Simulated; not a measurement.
## Electron–phonon scattering in LaCuSb2 (P4/nmm)

How good a conductor is LaCuSb2 (P4/nmm) when only phonons scatter, and how much computing does the answer need?

Program: an electronic-structure code. Level of theory: DFT PBEsol, scalar-relativistic, plane waves, PAW; PAW set soft_1. Results are calculated unless marked as measured.

**What experiment says.**

“Electronic and magnetic properties of LaCuxSb2 tuned by Cu occupancy” (2024, arxiv:2410.14909) reports for LaCuSb2, by low-temperature specific heat (flux-grown single crystal, Cu occupancy 0.97): Sommerfeld coefficient γ (electronic specific heat coefficient, x = 0.97) 4.71 mJ/(mol K²).

**1. The starting structure**

It takes space group P4/nmm (No. 129, tetragonal). The conventional cell has a = 4.397 Å, b = 4.397 Å, c = 10.379 Å, α = 90.00°, β = 90.00°, γ = 90.00°. Nearest to La lie 8 Sb at 3.30 to 3.40 Å and 4 Cu at 3.41 Å. Nearest to Cu lie 4 Sb at 2.65 Å and 4 Cu at 3.11 Å and 4 La at 3.41 Å. Sb has 4 Sb at 3.11 Å and 4 La at 3.40 Å nearest. Nearest to Sb lie 4 Cu at 2.65 Å and 4 La at 3.30 Å. Farther neighbours are not listed.

**2. Relaxation**

Lattice constant and positions set the bands and the force constants, so the cell is relaxed first.

input.yaml reads:

```yaml
crystal:
  lattice:
    - [4.3965481, 0.0, 0.0]
    - [0.0, 4.3965481, 0.0]
    - [0.0, 0.0, 10.37948639]
  atoms:
    - { symbol: La, position: [0.0, 0.5, 0.75071427] }
    - { symbol: La, position: [0.5, 0.0, 0.24928573] }
    - { symbol: Cu, position: [0.5, 0.5, 0.5] }
    - { symbol: Cu, position: [0.0, 0.0, 0.5] }
    - { symbol: Sb, position: [0.5, 0.5, 0.0] }
    - { symbol: Sb, position: [0.0, 0.0, 0.0] }
    - { symbol: Sb, position: [0.0, 0.5, 0.35664302] }
    - { symbol: Sb, position: [0.5, 0.0, 0.64335698] }
kpoints:
  mp_grid: { grid: [6, 6, 4] }
hamiltonian:
  xc: pbesol
  pseudopotentials: { kind: paw, paw: { folder: soft_1 }, xc_functional: pbe }
scf:
  occupations: { method: gaussian, width: 0.1 }
output:
  forces: true
  stress: true
  eigenvalues: true
relax:
  adjacent_minimum: "off"
  f_tol: 0.005
  max_steps: 80
  cell: { stress_tol: 0.05 }
```

Run with:

```sh
> dft run input.yaml --threads 8 --pin off --max-ram 20480MiB --backend cpu --events-out ev --progress --plain --runs-dir out
```

Numbers of over 12 decimals in the logs are rounded to 6 here.

Log:

```text
Engine: dft, x86_64-unknown-linux-gnu
Pseudopotentials: kind: paw
Pseudopotential: La, paw, valence charge 11, recommended cutoff 420 eV (normal), soft_1/La.paw
Pseudopotential: Cu, paw, valence charge 19, recommended cutoff 420 eV (normal), soft_1/Cu.paw
Pseudopotential: Sb, paw, valence charge 15, recommended cutoff 420 eV (normal), soft_1/Sb.paw
Functional definition: PBEsol
  exchange = pbesol_x
  correlation = pbesol_c
Crystal: 8 atoms, lattice volume = 200.632 Å³
Basis set: ecut = 420 eV, 3963 PW (Γ), exchange–correlation on 60×60×144 points (8 copies of the dense FFT grid, shifted against one another)
Bands: 72, of which v1, the nominal top of the filled ones, is band 60 counted from 1 (59 counted from 0)
Symmetry: 16 space group operations
Space group: P4/nmm (ITA 129), of the structure as read, at distance tolerance 5.9e-5 Å
k-points: 30 of 144
Non-local potential: La, projectors of the file, l = 0: 3, l = 1: 2, l = 2: 2, l = 3: 3
Non-local potential: Cu, projectors of the file, l = 0: 3, l = 1: 2, l = 2: 3, l = 3: 1
Non-local potential: Sb, projectors of the file, l = 0: 2, l = 1: 2, l = 2: 2, l = 3: 1
PAW form: soft (Blöchl's): semilocal exchange-correlation on the pseudo side does not see the compensation charge
PAW frozen core: La, regenerated for the run's functional, and the local potential with it (the file was generated under x = pbe(κ = 0.804, μ = 0.219515), c = pbe(β = 0.066725))
PAW frozen core: Cu, regenerated for the run's functional, and the local potential with it (the file was generated under x = pbe(κ = 0.804, μ = 0.219515), c = pbe(β = 0.066725))
PAW frozen core: Sb, regenerated for the run's functional, and the local potential with it (the file was generated under x = pbe(κ = 0.804, μ = 0.219515), c = pbe(β = 0.066725))
PAW one-centre angular grid: La, 590 points (default); XC on 64 Gauss nodes
PAW one-centre angular grid: Cu, 590 points (default); XC on 64 Gauss nodes
PAW one-centre angular grid: Sb, 590 points (default); XC on 64 Gauss nodes
Initial density: superposition of atomic densities (chi_scale 0.1, normalization cell, long waves kept (reshape's long-wave potential 0.03 eV rms))
Initial wavefunctions: pseudopotential atomic-orbital guess
Functional: x = pbesol(κ = 0.804, μ = 0.123457), c = pbesol(β = 0.046)
SCF iter   1: F=—  HF=-51158.849423 eV  |F-HF|=—  |Δ(HF+E_count)|=         —  Δρ=8.50e-1  dr2=1.92e3  ethr=3.10e-3  ⟨swp⟩=5.9  Hψ=7279  notcnv=0
preconditioner: auto → Kerker (q_TF=auto, 2.504 Å⁻¹)  [metal: Δε(μ)=0.001 eV  Ē_g=6.073 eV  σ=0.100 eV  W_gap=0.00  n_scr=56 (ndim 8)  ℏωp=20.3 eV  f_vac=0.000  D(μ)=62.61/eV (n_scr^D=1456)]
SCF iter   2: F=—  HF=-51144.186396 eV  |F-HF|=—  |Δ(HF+E_count)|=    1.47e1  Δρ=2.17e-1  dr2=1.50e2  ethr=3.10e-3  ⟨swp⟩=5.9  Hψ=14662  notcnv=0  defer=1
automatic band count: the SCF goes on with 84 bands, as 72 were too few: the levels above may hold too much charge
SCF iter   3: F=—  HF=-51142.513766 eV  |F-HF|=—  |Δ(HF+E_count)|=    1.67e0  Δρ=1.60e-1  dr2=7.92e1  ethr=3.10e-3  ⟨swp⟩=2.0  Hψ=3723  notcnv=0  defer=191
SCF iter   4: F=—  HF=-51142.199146 eV  |F-HF|=—  |Δ(HF+E_count)|=   3.15e-1  Δρ=1.41e-1  dr2=5.23e1  ethr=3.10e-3  ⟨swp⟩=3.1  Hψ=4616  notcnv=0  defer=191
SCF iter   5: F=—  HF=-51140.568593 eV  |F-HF|=—  |Δ(HF+E_count)|=    1.63e0  Δρ=7.18e-2  dr2=1.39e1  ethr=3.10e-3  ⟨swp⟩=2.0  Hψ=3196  notcnv=0  defer=282
SCF iter   6: F=—  HF=-51140.009834 eV  |F-HF|=—  |Δ(HF+E_count)|=   5.59e-1  Δρ=5.06e-2  dr2=7.40e0  ethr=3.10e-3  ⟨swp⟩=2.1  Hψ=2810  notcnv=0  defer=271
SCF iter   7: F=—  HF=-51139.685688 eV  |F-HF|=—  |Δ(HF+E_count)|=   3.24e-1  Δρ=3.82e-2  dr2=4.26e0  ethr=3.10e-3  ⟨swp⟩=2.1  Hψ=2917  notcnv=0  defer=269
SCF iter   8: F=—  HF=-51139.273583 eV  |F-HF|=—  |Δ(HF+E_count)|=   4.12e-1  Δρ=2.02e-2  dr2=1.24e0  ethr=3.10e-3  ⟨swp⟩=3.0  Hψ=3474  notcnv=0  defer=333
SCF iter   9: F=—  HF=-51139.194200 eV  |F-HF|=—  |Δ(HF+E_count)|=   7.94e-2  Δρ=1.47e-2  dr2=6.51e-1  ethr=1.04e-3  ⟨swp⟩=2.8  Hψ=2955  notcnv=0  defer=440
SCF iter  10: F=—  HF=-51139.120827 eV  |F-HF|=—  |Δ(HF+E_count)|=   7.34e-2  Δρ=4.19e-3  dr2=7.83e-2  ethr=5.42e-4  ⟨swp⟩=3.2  Hψ=3028  notcnv=0  defer=447
SCF iter  11: F=—  HF=-51139.110825 eV  |F-HF|=—  |Δ(HF+E_count)|=   1.00e-2  Δρ=3.10e-3  dr2=3.60e-2  ethr=6.53e-5  ⟨swp⟩=2.2  Hψ=2958  notcnv=0  defer=524
SCF iter  12: F=—  HF=-51139.104544 eV  |F-HF|=—  |Δ(HF+E_count)|=   6.28e-3  Δρ=5.05e-4  dr2=6.11e-4  ethr=3.00e-5  ⟨swp⟩=3.0  Hψ=3162  notcnv=0  defer=524
SCF iter  13: F=—  HF=-51139.104381 eV  |F-HF|=—  |Δ(HF+E_count)|=   1.64e-4  Δρ=1.11e-4  dr2=4.53e-5  ethr=5.09e-7  ⟨swp⟩=2.0  Hψ=3713  notcnv=0  defer=524
SCF iter  14: F=—  HF=-51139.104367 eV  |F-HF|=—  |Δ(HF+E_count)|=   1.36e-5  Δρ=2.60e-5  dr2=2.31e-6  ethr=3.78e-8  ⟨swp⟩=2.0  Hψ=3224  notcnv=0  defer=524
SCF iter  15: F=—  HF=-51139.104367 eV  |F-HF|=—  |Δ(HF+E_count)|=   1.92e-8  Δρ=2.15e-5  dr2=1.33e-6  ethr=1.93e-9  ⟨swp⟩=2.2  Hψ=3534  notcnv=0  defer=524
SCF iter  16: F=—  HF=-51139.104367 eV  |F-HF|=—  |Δ(HF+E_count)|=   3.04e-7  Δρ=5.31e-6  dr2=1.48e-7  ethr=1.11e-9  ⟨swp⟩=2.0  Hψ=3560  notcnv=0  defer=524
SCF iter  17: F=-51139.104367 eV  HF=-51139.104367 eV  |F-HF|=3.30e-8  |Δ(HF+E_count)|=   3.07e-8  Δρ=3.82e-6  dr2=4.10e-8  ethr=8.33e-11  ⟨swp⟩=11.5  Hψ=13989  notcnv=0
SCF 1 converged in 17 iterations: F = -51139.104367 eV  dr2 = 4.10e-8
  greatest PAW one-centre occupation: 1.000 electrons in one spin orbital (limit 2), on the Cu atom at site 3 (counted from 0), in its partial waves of l = 0
relax step   1: F+E_penalty+E_count = -51139.10436671 eV  Δ(F+E_penalty+E_count) = +0.000e0 eV  max|allowed force component| = 3.664e-1 eV/Å  Δτ_max = 0.0000 Å  P = -2.864 GPa  Ω = 200.632 Å³  (17 SCF iters, dr2 threshold 1.00e-7 eV, accepted)
Crystal: 8 atoms, lattice volume = 184.785 Å³
Basis set: ecut = 420 eV, 3579 PW (Γ), exchange–correlation on 60×60×144 points (8 copies of the dense FFT grid, shifted against one another)
Bands: 84, of which v1, the nominal top of the filled ones, is band 60 counted from 1 (59 counted from 0)
Initial density: handed on by an earlier stage of this run
Initial wavefunctions: those handed on with the density
iter 1 solved again at ethr=7.47e-4 eV; its pass at ethr=3.10e-3 eV (dr2=8.96e-1 eV) is discarded
SCF iter   1: F=—  HF=-51139.282245 eV  |F-HF|=—  |Δ(HF+E_count)|=         —  Δρ=1.70e-2  dr2=9.08e-1  ethr=7.47e-4  ⟨swp⟩=1.0  Hψ=11943  notcnv=0
[...]
SCF iter   5: F=—  HF=-51139.212464 eV  |F-HF|=—  |Δ(HF+E_count)|=   3.40e-3  Δρ=3.26e-4  dr2=1.96e-3  ethr=2.32e-5  ⟨swp⟩=2.0  Hψ=2371  notcnv=0  defer=1
SCF iter   6: F=—  HF=-51139.212469 eV  |F-HF|=—  |Δ(HF+E_count)|=   4.49e-6  Δρ=3.97e-4  dr2=1.09e-3  ethr=1.64e-6  ⟨swp⟩=2.1  Hψ=2872  notcnv=0  defer=1
SCF iter   7: F=—  HF=-51139.212326 eV  |F-HF|=—  |Δ(HF+E_count)|=   1.43e-4  Δρ=1.51e-4  dr2=6.27e-5  ethr=9.12e-7  ⟨swp⟩=2.0  Hψ=2389  notcnv=0  defer=1
SCF iter   8: F=—  HF=-51139.212331 eV  |F-HF|=—  |Δ(HF+E_count)|=   5.25e-6  Δρ=2.40e-5  dr2=2.20e-6  ethr=5.22e-8  ⟨swp⟩=2.0  Hψ=2859  notcnv=0  defer=16
SCF iter   9: F=—  HF=-51139.212328 eV  |F-HF|=—  |Δ(HF+E_count)|=   3.33e-6  Δρ=6.06e-6  dr2=1.18e-7  ethr=1.84e-9  ⟨swp⟩=2.0  Hψ=4018  notcnv=0  defer=510
SCF iter  10: F=—  HF=-51139.212328 eV  |F-HF|=—  |Δ(HF+E_count)|=   3.27e-8  Δρ=2.10e-6  dr2=1.51e-8  ethr=9.87e-11  ⟨swp⟩=2.1  Hψ=3614  notcnv=0  defer=528
SCF iter  11: F=—  HF=-51139.212328 eV  |F-HF|=—  |Δ(HF+E_count)|=   2.82e-9  Δρ=5.63e-7  dr2=9.88e-10  ethr=1.26e-11  ⟨swp⟩=2.0  Hψ=3228  notcnv=0  defer=528
SCF iter  12: F=—  HF=-51139.212328 eV  |F-HF|=—  |Δ(HF+E_count)|=  5.09e-10  Δρ=3.08e-7  dr2=2.40e-10  ethr=1.00e-12  ⟨swp⟩=2.0  Hψ=3779  notcnv=0  defer=528
SCF iter  13: F=-51139.212328 eV  HF=-51139.212328 eV  |F-HF|=7.28e-12  |Δ(HF+E_count)|=  3.64e-11  Δρ=7.29e-8  dr2=1.74e-11  ethr=1.00e-12  ⟨swp⟩=10.4  Hψ=12576  notcnv=0
SCF 3 converged in 13 iterations: F = -51139.212328 eV  dr2 = 1.74e-11
relax step   3: F+E_penalty+E_count = -51139.21232769 eV  Δ(F+E_penalty+E_count) = -1.080e-1 eV  max|allowed force component| = 6.988e-2 eV/Å  Δτ_max = 0.0425 Å  P = -0.314 GPa  Ω = 193.018 Å³  energy of the carried Pulay correction = +1.282e-3 eV  (13 SCF iters, accepted)
[...]
relax step   4: F+E_penalty+E_count = -51139.21371415 eV  Δ(F+E_penalty+E_count) = -1.386e-3 eV  max|allowed force component| = 2.355e-2 eV/Å  Δτ_max = 0.0106 Å  P = -0.056 GPa  Ω = 192.446 Å³  energy of the carried Pulay correction = +1.380e-3 eV  (7 SCF iters, dr2 threshold 3.92e-7 eV, accepted)
[...]
relax step   5: F+E_penalty+E_count = -51139.21392580 eV  Δ(F+E_penalty+E_count) = -2.116e-4 eV  max|allowed force component| = 1.621e-3 eV/Å  Δτ_max = 0.0025 Å  P = -0.009 GPa  Ω = 192.258 Å³  energy of the carried Pulay correction = +1.413e-3 eV  (8 SCF iters, dr2 threshold 4.97e-8 eV, accepted)
Initial wavefunctions: pseudopotential atomic-orbital guess (no wavefunctions were taken with the density)
iter 1 solved again at ethr=1.95e-7 eV; its pass at ethr=3.10e-3 eV (dr2=2.34e-4 eV) is discarded
SCF iter   1: F=—  HF=-51139.212459 eV  |F-HF|=—  |Δ(HF+E_count)|=         —  Δρ=4.07e-5  dr2=1.00e-6  ethr=1.95e-7  ⟨swp⟩=3.4  Hψ=16347  notcnv=0
preconditioner: auto → Kerker (q_TF=auto, 2.522 Å⁻¹)  [metal: Δε(μ)=0.026 eV  Ē_g=8.833 eV  σ=0.100 eV  W_gap=0.14  n_scr=56 (ndim 8)  ℏωp=20.7 eV  f_vac=0.000  D(μ)=2.23/eV (n_scr^D=4)]
SCF iter   2: F=—  HF=-51139.212467 eV  |F-HF|=—  |Δ(HF+E_count)|=   8.10e-6  Δρ=7.64e-5  dr2=7.25e-6  ethr=8.37e-10  ⟨swp⟩=2.0  Hψ=4320  notcnv=0
SCF iter   3: F=—  HF=-51139.212467 eV  |F-HF|=—  |Δ(HF+E_count)|=   3.52e-7  Δρ=1.44e-5  dr2=1.16e-7  ethr=8.37e-10  ⟨swp⟩=2.0  Hψ=4317  notcnv=0
SCF iter   4: F=—  HF=-51139.212466 eV  |F-HF|=—  |Δ(HF+E_count)|=   4.12e-7  Δρ=3.29e-6  dr2=5.61e-8  ethr=9.70e-11  ⟨swp⟩=2.0  Hψ=4323  notcnv=0
SCF iter   5: F=—  HF=-51139.212467 eV  |F-HF|=—  |Δ(HF+E_count)|=   3.91e-8  Δρ=1.57e-6  dr2=1.87e-8  ethr=4.68e-11  ⟨swp⟩=2.0  Hψ=3066  notcnv=0
SCF iter   6: F=—  HF=-51139.212467 eV  |F-HF|=—  |Δ(HF+E_count)|=  6.11e-10  Δρ=6.78e-7  dr2=5.11e-9  ethr=1.56e-11  ⟨swp⟩=2.0  Hψ=3030  notcnv=0
SCF iter   7: F=—  HF=-51139.212467 eV  |F-HF|=—  |Δ(HF+E_count)|=  4.95e-10  Δρ=3.34e-7  dr2=1.03e-9  ethr=4.26e-12  ⟨swp⟩=1.5  Hψ=2547  notcnv=0
SCF iter   8: F=-51139.212467 eV  HF=-51139.212467 eV  |F-HF|=7.28e-12  |Δ(HF+E_count)|=  1.46e-10  Δρ=5.79e-8  dr2=1.32e-11  ethr=1.00e-12  ⟨swp⟩=3.1  Hψ=9687  notcnv=0
SCF 6 converged in 8 iterations: F = -51139.212467 eV  dr2 = 1.32e-11
relax step   6: F+E_penalty+E_count = -51139.21246651 eV  Δ(F+E_penalty+E_count) = +1.459e-3 eV  max|allowed force component| = 1.647e-3 eV/Å  Δτ_max = 0.0000 Å  P = -0.007 GPa  Ω = 192.258 Å³  stress off target by 2.32e-2 GPa  SCF on the basis re-selected at this cell (its energy is not comparable with the rows above)  (8 SCF iters)
basis re-selected at this cell: Δ(F+E_penalty+E_count) = +1.459e-3 eV, ΔP = +0.001 GPa vs the last step (what re-selecting the basis moved, of the pressure what is left beyond the Pulay correction that the steps carried, after the strain that the cell walked since its last selection, with what the two solves' SCF thresholds leave and, on support functions, any second-order correction that the steps lacked; it is no m [...]
SCF converged after 8 iterations
Free energy (F): -51139.212467 eV
Harris-Foulkes:  -51139.212467 eV  (|F-HF|=7.28e-12)
Internal energy: -51139.201306 eV  (E = F + TS)
E sigma→0 (E₀):  -51139.206886 eV
Entropy (-TS):   -0.011161 eV (-1.395 meV/atom)
Fermi energy:    12.696774 eV
--- Per-component energies (eV) ---
  E_band       = -1422.341603
  E_kinetic    = 1556.138485
  E_local      = -21326.026015  (includes V_loc(G=0)·N_el)
  E_nonlocal   = 3536.971480
  E_hartree    = 9361.412876
  E_xc         = -815.786840
  E_vxc        = -833.652343  (∫ρ·V_xc dr)
  E_paw        = -32098.556656  (= ΣΔE_a)
  E_vpaw       = -3078.601859  (= ΣTr[D̂ρ^β])
  E_aug_tail   = 0.002574  (compensation charges beyond the density's cutoff)
  E_ewald      = -11355.435108
  E_core_change = 2.077898  (= ΣΔE_core)
  E_smearing   = -0.011161  (= −TS)
  E_closure    = -0.000000  (closes the sum)
  Σ components = -51139.212467   (vs F -51139.212467, Δ=0.00e0)
--- Forces (eV/Å), atoms counted from 1 ---
  atom   1  La     0.00000000     0.00000000    -0.00098455
  atom   2  La     0.00000000     0.00000000     0.00098455
  atom   3  Cu    -0.00000000     0.00000000    -0.00000000
  atom   4  Cu     0.00000000     0.00000000    -0.00000000
  atom   5  Sb     0.00000000     0.00000000    -0.00000000
  atom   6  Sb     0.00000000     0.00000000    -0.00000000
  atom   7  Sb    -0.00000000     0.00000000     0.00164703
  atom   8  Sb    -0.00000000     0.00000000    -0.00164703
  max |Σ_I F_I| component: 3.23e-17 eV/Å
--- Stress (GPa, compression-positive) ---
        0.000575       0.000000       0.000000
        0.000000       0.000575       0.000000
        0.000000       0.000000      -0.023213
  P = ⅓ Tr σ = -0.0074 GPa (-0.074 kbar)
--- Band table (eV; the first three rows and the last of 30) ---
  k-point 0: bands = [... 56 lower, 11.3597, 12.2819, 12.3776, 13.0706, 13.0706, 13.9154, 14.5812, 14.5996, ... 20 higher]
  k-point 1: bands = [... 56 lower, 11.4377, 12.1292, 12.4227, 13.0969, 13.0969, 13.6888, 14.3833, 14.6174, ... 20 higher]
  k-point 2: bands = [... 56 lower, 11.5164, 11.9569, 12.4928, 13.1229, 13.1229, 13.4533, 14.3669, 14.5923, ... 20 higher]
  k-point 29: bands = [... 56 lower, 10.6181, 10.6181, 10.9648, 10.9648, 14.3009, 14.3009, 14.5874, 14.5874, ... 20 higher]
--- Relaxed structure (5 steps of the walk, 4 accepted, 1 SCFs on fresh bases) ---
  F+E_penalty+E_count = -51139.21246651 eV   max|allowed force component| = 1.647e-3 eV/Å   (the final SCF, on the basis selected at the relaxed cell)
  cell:  # Å, volume = 192.2576 Å³
    - [4.327204, 0, 0.0]
    - [0, 4.327204, 0.0]
    - [0.0, 0.0, 10.267595]
  atoms:
    - { symbol: La, position: [0, 0.500000, 0.746445] }
    - { symbol: La, position: [0.500000, 0, 0.253555] }
    - { symbol: Cu, position: [0.500000, 0.500000, 0.500000] }
    - { symbol: Cu, position: [0, 0, 0.500000] }
    - { symbol: Sb, position: [0.500000, 0.500000, 0] }
    - { symbol: Sb, position: [0, 0, 0] }
    - { symbol: Sb, position: [0, 0.500000, 0.352182] }
    - { symbol: Sb, position: [0.500000, 0, 0.647818] }
```

The job ended after 27 s (8 threads of AMD EPYC 7B13 (Zen 3), shared host; peak memory 1.3 GiB; 3.3 min of CPU time).

Step by step:

| step | energy less that of the first step (eV) | largest force component (eV/Å) | pressure (GPa) | volume (Å³) |
| --- | --- | --- | --- | --- |
| 1 | 0.0000 | 0.3664 | -2.86 | 200.63 |
| 2 | 0.0003 | 0.3506 | 3.30 | 184.79 |
| 3 | -0.1080 | 0.0699 | -0.31 | 193.02 |
| 4 | -0.1093 | 0.0236 | -0.06 | 192.45 |
| 5 | -0.1096 | 0.0016 | -0.01 | 192.26 |
| 6* | -0.1081 | 0.0016 | -0.01 | 192.26 |

Relaxation steps marked * repeat the geometry before them on a plane-wave basis chosen anew for their cell, so energy and pressure can jump there. Relaxation step 2 was tried and not accepted.

The run keeps the 16 symmetry operations that it works with, so distortions that break them were not tested.

| conventional cell, symmetrised | before | after | change |
| --- | --- | --- | --- |
| a (Å) | 4.397 | 4.327 | -1.6 % |
| b (Å) | 4.397 | 4.327 | -1.6 % |
| c (Å) | 10.379 | 10.268 | -1.1 % |
| volume (Å³/atom) | 25.08 | 24.03 | -4.2 % |

The atoms that moved most (Å, as changes of fractional coordinates times the final cell):

| atom | dx | dy | dz | length |
| --- | --- | --- | --- | --- |
| Sb7 | 0.000 | 0.000 | -0.046 | 0.046 |
| Sb8 | 0.000 | 0.000 | 0.046 | 0.046 |
| La1 | 0.000 | 0.000 | -0.044 | 0.044 |
| La2 | 0.000 | 0.000 | 0.044 | 0.044 |

Numbers from this step:

* pressure: -0.007354 GPa
* volume per atom: 24.03 Å³/atom
* metallic on mesh: yes
* gap on the k-mesh: 0 eV

The largest force is now 0.0016 eV/Å and the largest stress component 0.023 GPa.

**3. Tight relaxation**

Residual forces and stress shift phonon frequencies, so the cell is relaxed again, with tight thresholds and the mesh and smearing of this input.

input.yaml reads:

```yaml
crystal:
  lattice:
    - [4.3272043549, 0.0, 0.0]
    - [0.0, 4.3272043549, 0.0]
    - [0.0, 0.0, 10.2675953219]
  atoms:
    - { symbol: La, position: [0.0, 0.5, 0.7464448092] }
    - { symbol: La, position: [0.5, 0.0, 0.2535551908] }
    - { symbol: Cu, position: [0.5, 0.5, 0.5] }
    - { symbol: Cu, position: [0.0, 0.0, 0.5] }
    - { symbol: Sb, position: [0.5, 0.5, 0.0] }
    - { symbol: Sb, position: [0.0, 0.0, 0.0] }
    - { symbol: Sb, position: [0.0, 0.5, 0.352182367] }
    - { symbol: Sb, position: [0.5, 0.0, 0.647817633] }
kpoints:
  mp_grid: { grid: [6, 6, 3] }
hamiltonian:
  xc: pbesol
  pseudopotentials: { kind: paw, paw: { folder: soft_1 }, xc_functional: pbe }
scf:
  occupations: { method: methfessel_paxton, width: 0.2 }
output:
  forces: true
  stress: true
  eigenvalues: true
relax:
  adjacent_minimum: "off"
  f_tol: 0.001
  max_steps: 60
  cell: { stress_tol: 0.01 }
```

Log:

```text
[the first part of the log is left out]
  atom   2  La     0.00000000     0.00000000     0.00052495
  atom   3  Cu     0.00000000     0.00000000     0.00000000
  atom   4  Cu     0.00000000     0.00000000    -0.00000000
  atom   5  Sb     0.00000000     0.00000000    -0.00000000
  atom   6  Sb     0.00000000     0.00000000    -0.00000000
  atom   7  Sb    -0.00000000     0.00000000    -0.00041683
  atom   8  Sb    -0.00000000     0.00000000     0.00041683
  max |Σ_I F_I| component: 4.51e-17 eV/Å
--- Stress (GPa, compression-positive) ---
[...]
--- Relaxed structure (3 steps of the walk, 3 accepted, 1 SCFs on fresh bases) ---
[...]
cell:  # Å, volume = 192.2412 Å³
    - [4.327669, 0, 0.0]
    - [0, 4.327669, 0.0]
    - [0.0, 0.0, 10.264515]
  atoms:
    - { symbol: La, position: [0, 0.5, 0.746443] }
    - { symbol: La, position: [0.5, 0, 0.253557] }
    - { symbol: Cu, position: [0.5, 0.5, 0.5] }
    - { symbol: Cu, position: [0, 0, 0.5] }
    - { symbol: Sb, position: [0.5, 0.5, 0] }
    - { symbol: Sb, position: [0, 0, 0] }
    - { symbol: Sb, position: [0, 0.5, 0.352257] }
    - { symbol: Sb, position: [0.5, 0, 0.647743] }
[key lines of the parts left out:]
P = ⅓ Tr σ = 0.0013 GPa (0.013 kbar)
```

The job ended after 11 s (8 threads; peak memory 1.2 GiB; 81 s of CPU time).

Little changed from the start: no atom moved by 0.005 Å and no cell edge by 0.1 %.

This step gave:

- pressure: 0.001346 GPa

The largest force is now 5.2e-4 eV/Å and the largest stress component 0.0023 GPa, small enough for phonons.

(Part 1 of 4 ends here.)

[Logs are printed without paths, hosts, clocks, repeated set-up lines and the standing remarks that a program may print on its own settings, such as how far it seeks lower states.]

[Hosts, paths, dates, database ids (printed as entryN), source tags and the programs' standing remarks are cut or masked in the printed files.]
